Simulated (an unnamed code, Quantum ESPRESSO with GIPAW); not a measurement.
## 13C and 17O NMR of CSO, calculated

Wanted: NMR shieldings and quadrupolar couplings for each site of CSO.

Main program and level: Quantum ESPRESSO with GIPAW 8.0dev (patched build); DFT, PBE, plane-wave PAW (pslibrary 1.0.0 recipes), scalar-relativistic, GIPAW; a patched development version of the program.

**1. The structure**

The structure is trigonal, space group R3m (No. 160). The conventional cell has a = 6.588 Å, b = 6.588 Å, c = 6.071 Å, α = 90.00°, β = 90.00°, γ = 120.00°. S has 1 C at 1.57 Å nearest. O has 1 C at 1.17 Å nearest. C has 1 O at 1.17 Å and 1 S at 1.57 Å nearest. Farther neighbours and most contacts between anions are not listed.

The cell is a computed entry of the Materials Project; it need not be the form that is stable at ambient conditions.

This structure had its atoms relaxed beforehand (DFT, PBE, plane-wave PAW, default files (PAW set soft_2), scalar-relativistic, the unnamed code), starting from the database entry, since shieldings follow bond lengths closely.

**2. Self-consistent run**

GIPAW is a response on top of the ground state, so the wavefunctions come first. Their errors pass straight into the induced current, hence the tight threshold. No empty states are asked for: the response is solved without them. The mesh has a spacing of 0.38 Å⁻¹ at most. The PAW files were made with ld1.x from the pslibrary 1.0.0 recipes, with GIPAW reconstruction switched on.

scf.in reads:

```
&control
  calculation = 'scf'
  prefix = 'x'
  outdir = './tmp/'
  pseudo_dir = './'
/
&system
  ibrav = 0
  nat = 3
  ntyp = 3
  ecutwfc = 55
  ecutrho = 330
  nbnd = 8
/
&electrons
  conv_thr = 1.0d-10
  mixing_beta = 0.7
  electron_maxstep = 100
/
ATOMIC_SPECIES
  S 32.060 S.pbe-n-kjpaw_psl.1.0.0-gipaw.UPF
  O 15.999 O.pbe-n-kjpaw_psl.1.0.0-gipaw.UPF
  C 12.011 C.pbe-n-kjpaw_psl.1.0.0-gipaw.UPF
CELL_PARAMETERS angstrom
  3.29398903 1.90178545 2.02351958
  -3.29398903 1.90178545 2.02351958
  0.00000000 -3.80357090 2.02351958
ATOMIC_POSITIONS crystal
  S 0.54055764 0.54055764 0.54055764
  O 0.99108428 0.99108428 0.99108428
  C 0.79855808 0.79855808 0.79855808
K_POINTS automatic
  4 4 4 0 0 0
```

The run is started by

```console
$ mpirun -np 2 pw.x -nk 2 -in scf.in > scf.out
```

Log:

```text
using ibrav=0 with symmetry is DISCOURAGED, use correct ibrav instead

     bravais-lattice index     =            0
     lattice parameter (alat)  =       8.1416  a.u.
     unit-cell volume          =     513.2618 (a.u.)^3
     number of atoms/cell      =            3
     number of atomic types    =            3
     number of electrons       =        16.00
     number of Kohn-Sham states=            8
     kinetic-energy cutoff     =      55.0000  Ry
     charge density cutoff     =     330.0000  Ry
     scf convergence threshold =      1.0E-10
     mixing beta               =       0.7000
     number of iterations used =            8  plain     mixing
     Exchange-correlation= SLA-PW-PBX-PBC
                           (   1   4   3   4   0   0   0)
[...]
S                 6.00    32.06000     S ( 1.00)
     O                 6.00    15.99900     O ( 1.00)
     C                 4.00    12.01100     C ( 1.00)

      6 Sym. Ops. (no inversion) found
[...]
number of k points=    13
[...]
Dense  grid:    51905 G-vectors     FFT dimensions: (  48,  48,  48)

     Smooth grid:    28279 G-vectors     FFT dimensions: (  40,  40,  40)

     Check: negative core charge=   -0.000005

     Initial potential from superposition of free atoms

     starting charge      15.9999, renormalised to      16.0000
     Starting wfcs are   12 randomized atomic wfcs

     Self-consistent Calculation

     iteration #  1     ecut=    55.00 Ry     beta= 0.70
     Davidson diagonalization with overlap
     ethr =  1.00E-02,  avg # of iterations =  2.0

     total energy              =    -126.17659928 Ry
     estimated scf accuracy    <       0.27165606 Ry

     iteration #  2     ecut=    55.00 Ry     beta= 0.70
     Davidson diagonalization with overlap
     ethr =  1.70E-03,  avg # of iterations =  6.8

     total energy              =    -126.30346945 Ry
     estimated scf accuracy    <       0.53264641 Ry

     iteration #  3     ecut=    55.00 Ry     beta= 0.70
     Davidson diagonalization with overlap
     ethr =  1.70E-03,  avg # of iterations =  2.0

     total energy              =    -126.21242679 Ry
     estimated scf accuracy    <       0.16448808 Ry

[...]
total energy              =    -126.36867708 Ry
[...]
iteration # 43     ecut=    55.00 Ry     beta= 0.70
     Davidson diagonalization with overlap
     ethr =  1.35E-12,  avg # of iterations =  1.1

     total energy              =    -126.36867708 Ry
     estimated scf accuracy    <          4.0E-10 Ry

     iteration # 44     ecut=    55.00 Ry     beta= 0.70
     Davidson diagonalization with overlap
     ethr =  1.35E-12,  avg # of iterations =  2.7

     End of self-consistent calculation
     [one-electron energies left out]

!    total energy              =    -126.36867708 Ry
     total all-electron energy =     -1025.080778 Ry
     estimated scf accuracy    <          7.5E-11 Ry

     The total energy is the sum of the following terms:
     one-electron contribution =     -42.02368453 Ry
     hartree contribution      =      26.37265552 Ry
     xc contribution           =     -16.90185289 Ry
     ewald contribution        =     -31.91061328 Ry
     one-center paw contrib.   =     -61.90518190 Ry

     convergence has been achieved in  44 iterations
[...]
JOB DONE.
```

It converged in 44 cycles to an estimated accuracy of 7e-11 Ry, on 13 irreducible k-points.

**3. GIPAW: job nmr**

A uniform field breaks periodicity, so gipaw.x applies it as a wave of small q and takes the limit. It solves for the first-order states, builds the induced current and gets the field at each nucleus by Biot–Savart; the PAW spheres add what the smooth waves miss near the nuclei. pawproj makes the reconstruction use the PAW data sets' own projectors.

nmr.in reads:

```
&inputgipaw
  job = 'nmr'
  prefix = 'x'
  tmp_dir = './tmp/'
  restart_mode = 'from_scratch'
  verbosity = 'low'
  q_gipaw = 0.01
  spline_ps = .true.
  conv_threshold = 1.0d-14
  use_nmr_macroscopic_shape = .true.
  pawproj(1) = .true.
  pawproj(2) = .true.
  pawproj(3) = .true.
/
```

The run is started by

```console
$ mpirun -np 2 gipaw.x -in nmr.in > nmr.out
```

Log:

```text
[banner, memory and clock lines left out]
[a note of our patched build left out]

     Parallelizing q-star over 1 images

     IMPORTANT: XC functional enforced from input :
     Exchange-correlation= PBE
                           (   1   4   3   4   0   0   0)
     Any further DFT definition will be discarded
     Please, verify this is what you really want

     Check: negative core charge=   -0.000005
[...]
WARNING: some symmetry operations do not permute x, y and z, so the susceptibility and the shape term are
     wrong: all shieldings move alike (in wurtzite BN nosym gave 13 and 6 ppm more at 3 and 6 points an axis).
     Run pw.x with nosym, and raise the mesh until the susceptibility stays

     alpha_pv=     42.6609 eV

     spline_ps is .false., expect some extrapolation errors

     q-space interpolation up to    66.00 Rydberg

     GIPAW job: nmr
     NMR macroscopic correction: yes
             0.6667          0.0000          0.0000
             0.0000          0.6667          0.0000
             0.0000          0.0000          0.6667
[...]
Computing the magnetic susceptibility     isolve=0    ethr=  0.1000E-13
     Starting from scratch
     k-point #    1 of    13      pool #  1
[...]
End of magnetic susceptibility calculation

     f-sum rule (1st term):
           -15.9886          0.0000          0.0000
            -0.0000        -15.9886          0.0000
            -0.0000         -0.0000        -16.0193

     f-sum rule (2nd term):
            -0.3037         -0.0000         -0.0000
            -0.0000         -0.3037         -0.0000
            -0.0000         -0.0000         -0.2733

     f-sum rule (should be   -16.2919):
           -16.2923          0.0000          0.0000
            -0.0000        -16.2923          0.0000
            -0.0000         -0.0000        -16.2925

[... susceptibilities left out ...]
     Contributions to the NMR chemical shifts: -------------------------------

     Macroscopic shape contribution in ppm:                    6.81
             6.5331          0.0000         -0.0000
            -0.0000          6.5331         -0.0000
             0.0000          0.0000          7.3640

     Core contribution in ppm:

     Atom  1  S   pos: ( -0.000000  0.000000  0.761659)  core sigma:         979.79
     Atom  2  O   pos: ( -0.000000 -0.000000  1.396463)  core sigma:         271.07
     Atom  3  C   pos: (  0.000000 -0.000000  1.125189)  core sigma:         200.51

     Bare contribution in ppm:

     Atom  1  S   pos: ( -0.000000  0.000000  0.761659)  bare sigma:          50.53
[...]
Atom  2  O   pos: ( -0.000000 -0.000000  1.396463)  bare sigma:          12.69
[...]
Atom  3  C   pos: (  0.000000 -0.000000  1.125189)  bare sigma:         -68.06
[...]
Diamagnetic contribution in ppm:

     Atom  1  S   pos: ( -0.000000  0.000000  0.761659)  dia sigma:          -5.68
[...]
Atom  2  O   pos: ( -0.000000 -0.000000  1.396463)  dia sigma:          16.94
[...]
Atom  3  C   pos: (  0.000000 -0.000000  1.125189)  dia sigma:           4.46
[...]
Paramagnetic contribution in ppm:

     Atom  1  S   pos: ( -0.000000  0.000000  0.761659)  para sigma:        -417.09
[...]
Atom  2  O   pos: ( -0.000000 -0.000000  1.396463)  para sigma:         -32.11
[...]
Atom  3  C   pos: (  0.000000 -0.000000  1.125189)  para sigma:        -104.96
[...]
Paramagnetic US occ-occ contribution in ppm:

     Atom  1  S   pos: ( -0.000000  0.000000  0.761659)  para_oo sigma:          -5.68
[...]
Atom  2  O   pos: ( -0.000000 -0.000000  1.396463)  para_oo sigma:          -3.01
[...]
Atom  3  C   pos: (  0.000000 -0.000000  1.125189)  para_oo sigma:          -1.08
[...]
Paramagnetic US L_R Q_R contribution in ppm:

     Atom  1  S   pos: ( -0.000000  0.000000  0.761659)  para_lq sigma:         119.46
[...]
Atom  2  O   pos: ( -0.000000 -0.000000  1.396463)  para_lq sigma:        -213.95
[...]
Atom  3  C   pos: (  0.000000 -0.000000  1.125189)  para_lq sigma:         -21.29
[...]
Total NMR chemical shifts in ppm: ---------------------------------------
     (adopting the Simpson convention for anisotropy and asymmetry)-----------

     Atom  1  S   pos: ( -0.000000  0.000000  0.761659)  Total sigma:         728.15
           576.1451          0.0000         -0.0000
            -0.0000        576.1451         -0.0000
             0.0000         -0.0000       1032.1563

     S       1    anisotropy:    456.01    eta:    0.0000
[...]
Atom  2  O   pos: ( -0.000000 -0.000000  1.396463)  Total sigma:          58.44
          -110.1020          0.0000          0.0000
            -0.0000       -110.1020          0.0000
            -0.0000          0.0000        395.5261

     O       2    anisotropy:    505.63    eta:    0.0000
[...]
Atom  3  C   pos: (  0.000000 -0.000000  1.125189)  Total sigma:          16.39
          -115.5167          0.0000          0.0000
            -0.0000       -115.5167         -0.0000
            -0.0000         -0.0000        280.2025

     C       3    anisotropy:    395.72    eta:    0.0000
[...]
```

The f-sum rule is met to 6.0e-4 of 16.3 (0.004 %). Converged shieldings require that this miss be small, but a small miss does not prove them. gipaw.x warns that with these symmetry operations the susceptibility and the shape term are unreliable; the other terms are not touched.

From the symmetric part of each tensor, with principal values σ11 ≤ σ22 ≤ σ33: σ_iso is their mean, the span is σ33 − σ11 and the skew 3(σ_iso − σ22)/span. (gipaw.x prints an anisotropy in another convention.)

| site | atom no. | atoms in cell | σ_iso (ppm) | span (ppm) | skew |
| --- | --- | --- | --- | --- | --- |
| S | 1 | 1 | 721.3 | 455.2 | 1.00 |
| O | 2 | 1 | 51.6 | 504.8 | 1.00 |
| C | 3 | 1 | 9.6 | 394.9 | 1.00 |

The printed totals hold a macroscopic shape term of 6.8 ppm, which is taken off the shieldings here and below (some reference lines add a sphere's term back, as they say). It is the term of a spherical sample, from the valence susceptibility, a rough estimate, since the susceptibility converges slowly and lacks part of the PAW terms, above all in hexagonal and trigonal cells. Differences within the crystal don't depend on it, but shieldings of different compounds can't be compared to better than a few ppm without it.

An axis of order three or more runs through S, O and C, so two principal values coincide and the skew is ±1. In this run the largest span is that of O (site symmetry 3m), with principal values -116.6, -116.6 and 388.2 ppm. On S the most shielded direction lies along its short bond to C: a field along the bond can't mix the bonding orbital with those across it, so the paramagnetic term is smallest there. On O the most shielded direction lies along its short bond to C: a field along the bond can't mix the bonding orbital with those across it, so the paramagnetic term is smallest there.

**4. Quadrupolar couplings**

17O and 33S have a quadrupole moment, which couples to the field gradient and broadens the lines. The gradient is a property of the ground-state density and needs no response; it is taken from a second code that counts the whole PAW charge. C_Q = eQV_zz/h, with Q = -0.02558 barn for 17O, -0.0694 barn for 33S.

This step: DFT, PBE, plane-wave PAW, default files (PAW set soft_2), scalar-relativistic, field gradients (unnamed code), on the same atoms.

input.yaml reads:

```yaml
crystal:
  lattice:
    - [3.2939890256, 1.9017854506, 2.0235195782]
    - [-3.2939890256, 1.9017854506, 2.0235195782]
    - [0.0, -3.8035709013, 2.0235195782]
  atoms:
    - { symbol: S, position: [0.5405576403, 0.5405576403, 0.5405576403] }
    - { symbol: O, position: [0.991084284, 0.991084284, 0.991084284] }
    - { symbol: C, position: [0.7985580757, 0.7985580757, 0.7985580757] }
kpoints:
  mp_grid: { grid: [4, 4, 4] }
scf:
  occupations: { method: fixed }
hamiltonian:
  xc: pbe
output:
  forces: false
  stress: false
  efg: { quadrupole_moments_barn: { S: -0.0694, O: -0.02558 } }
```

The run is started by

```console
$ dft run input.yaml --threads 2 --pin off --max-ram 4096MiB --backend cpu --events-out ev --progress --plain --runs-dir out
```

Log:

```text
[... set-up, SCF cycles and energies left out ...]
--- PAW observables at the nuclei: V_zz in 10²¹ V/m², potentials from the cell's mean, atoms counted from 1 ---
  atom   1  S  V_zz =   +16.859414   η = 0.0000   by run symmetry: allowed   C_q = -28.2915 MHz
  atom   2  O  V_zz =    +3.453020   η = 0.0000   by run symmetry: allowed   C_q = -2.1358 MHz
  atom   3  C  V_zz =    -3.345249   η = 0.0000   by run symmetry: allowed
[the lines on potentials at the nuclei are left out]
```

Run time: 0.81 s. Hardware: 2 threads; peak memory 0.29 GiB; 1.3 s of CPU time.

The same from gipaw.x, job efg, which warns that it leaves out the neighbours' augmentation charge. V_zz in 10²¹ V/m²:

| site | unnamed code | gipaw.x | η_Q, first | η_Q, second |
| --- | --- | --- | --- | --- |
| S | 16.859 | 16.553 | 0.00 | 0.00 |
| O | 3.453 | 2.948 | 0.00 | 0.00 |
| C | -3.345 | -5.060 | 0.00 | 0.00 |

Among gradients over 0.05 the ratio is farthest from one on C, by 51 %; the first column is used below.

The coupling of 33S on S (spin 3/2, C_Q -28.29 MHz) is strong: ν_Q = 3C_Q/[2I(2I−1)] reaches 46 % of the Zeeman splitting at 9.4 T. Second-order theory fails there; such lines are recorded static at high field, or by NQR.

**5. NMR parameters by site**

A shielding is counted from the bare nucleus and a shift from a reference compound, with the opposite sign. A fitted line does better than one reference, as its slope takes up part of the functional's error.

To turn shieldings into shifts, lines fitted to measured solids are used. 13C: δ = (172.7 − σ) / 1.041, zero at TMS, fitted to 5 measured values, from C, C3H4O4 and SiC, with a scatter of 1.3 ppm r.m.s., with σ taken with the shape term of a sphere (6.8 ppm here). Kinds of site that fitted badly were split off after the misses were seen, so the scatter is that of the points kept.

Covalently bonded atoms count as neighbours within 1.18 times the sum of their radii. Otherwise a cation's neighbours lie within 1.2 times its shortest bond (1.3 for large cations, each anion's radius taken off where they differ), and an anion's are the cations that count it.

| site | atom no. | atoms in cell | surroundings | bonds (Å) | δ_iso (ppm) | C_Q (MHz) | η_Q |
| --- | --- | --- | --- | --- | --- | --- | --- |
| S | 1 | 1 | bound to C | 1.566 | - | -28.3 | 0.00 |
| O | 2 | 1 | bound to C | 1.169 | - | -2.14 | 0.00 |
| C | 3 | 1 | COS | 1.17 to 1.57 | 150.2 | - | - |

Simulated spectrum: 13C MAS at 5 kHz, 14.1 T (151.0 MHz), lines broadened by 1.2 ppm; rigid lattice, with dipolar and J couplings left out. Lines over 1.5 % of the strongest (ppm: area): 348.8: 0.02, 315.7: 0.08, 282.6: 0.40, 249.5: 1.00, 216.4: 0.82, 183.3: 0.52, 150.2: 0.14, 117.0: 0.37, 83.9: 0.42, 50.8: 0.12, 17.7: 0.35, -15.4: 0.30, -48.5: 0.24, -81.7: 0.12, -114.8: 0.05, -147.9: 0.02. Spinning sidebands lie 33.1 ppm apart.

(Continued in part 2 of 2.)

[Banner, clock, file and message-heading lines were taken out of the pw.x and gipaw.x logs.]

[Logs are printed without paths, hosts, clocks, repeated set-up lines and the standing remarks that a program may print on its own settings, such as how far it seeks lower states.]

[Hosts, paths, dates, database ids (printed as entryN), source tags and the programs' standing remarks are cut or masked in the printed files.]

[Where no reference line passes its bar on scatter, no shift is given, so a measured shift of this compound may stand uncompared.]
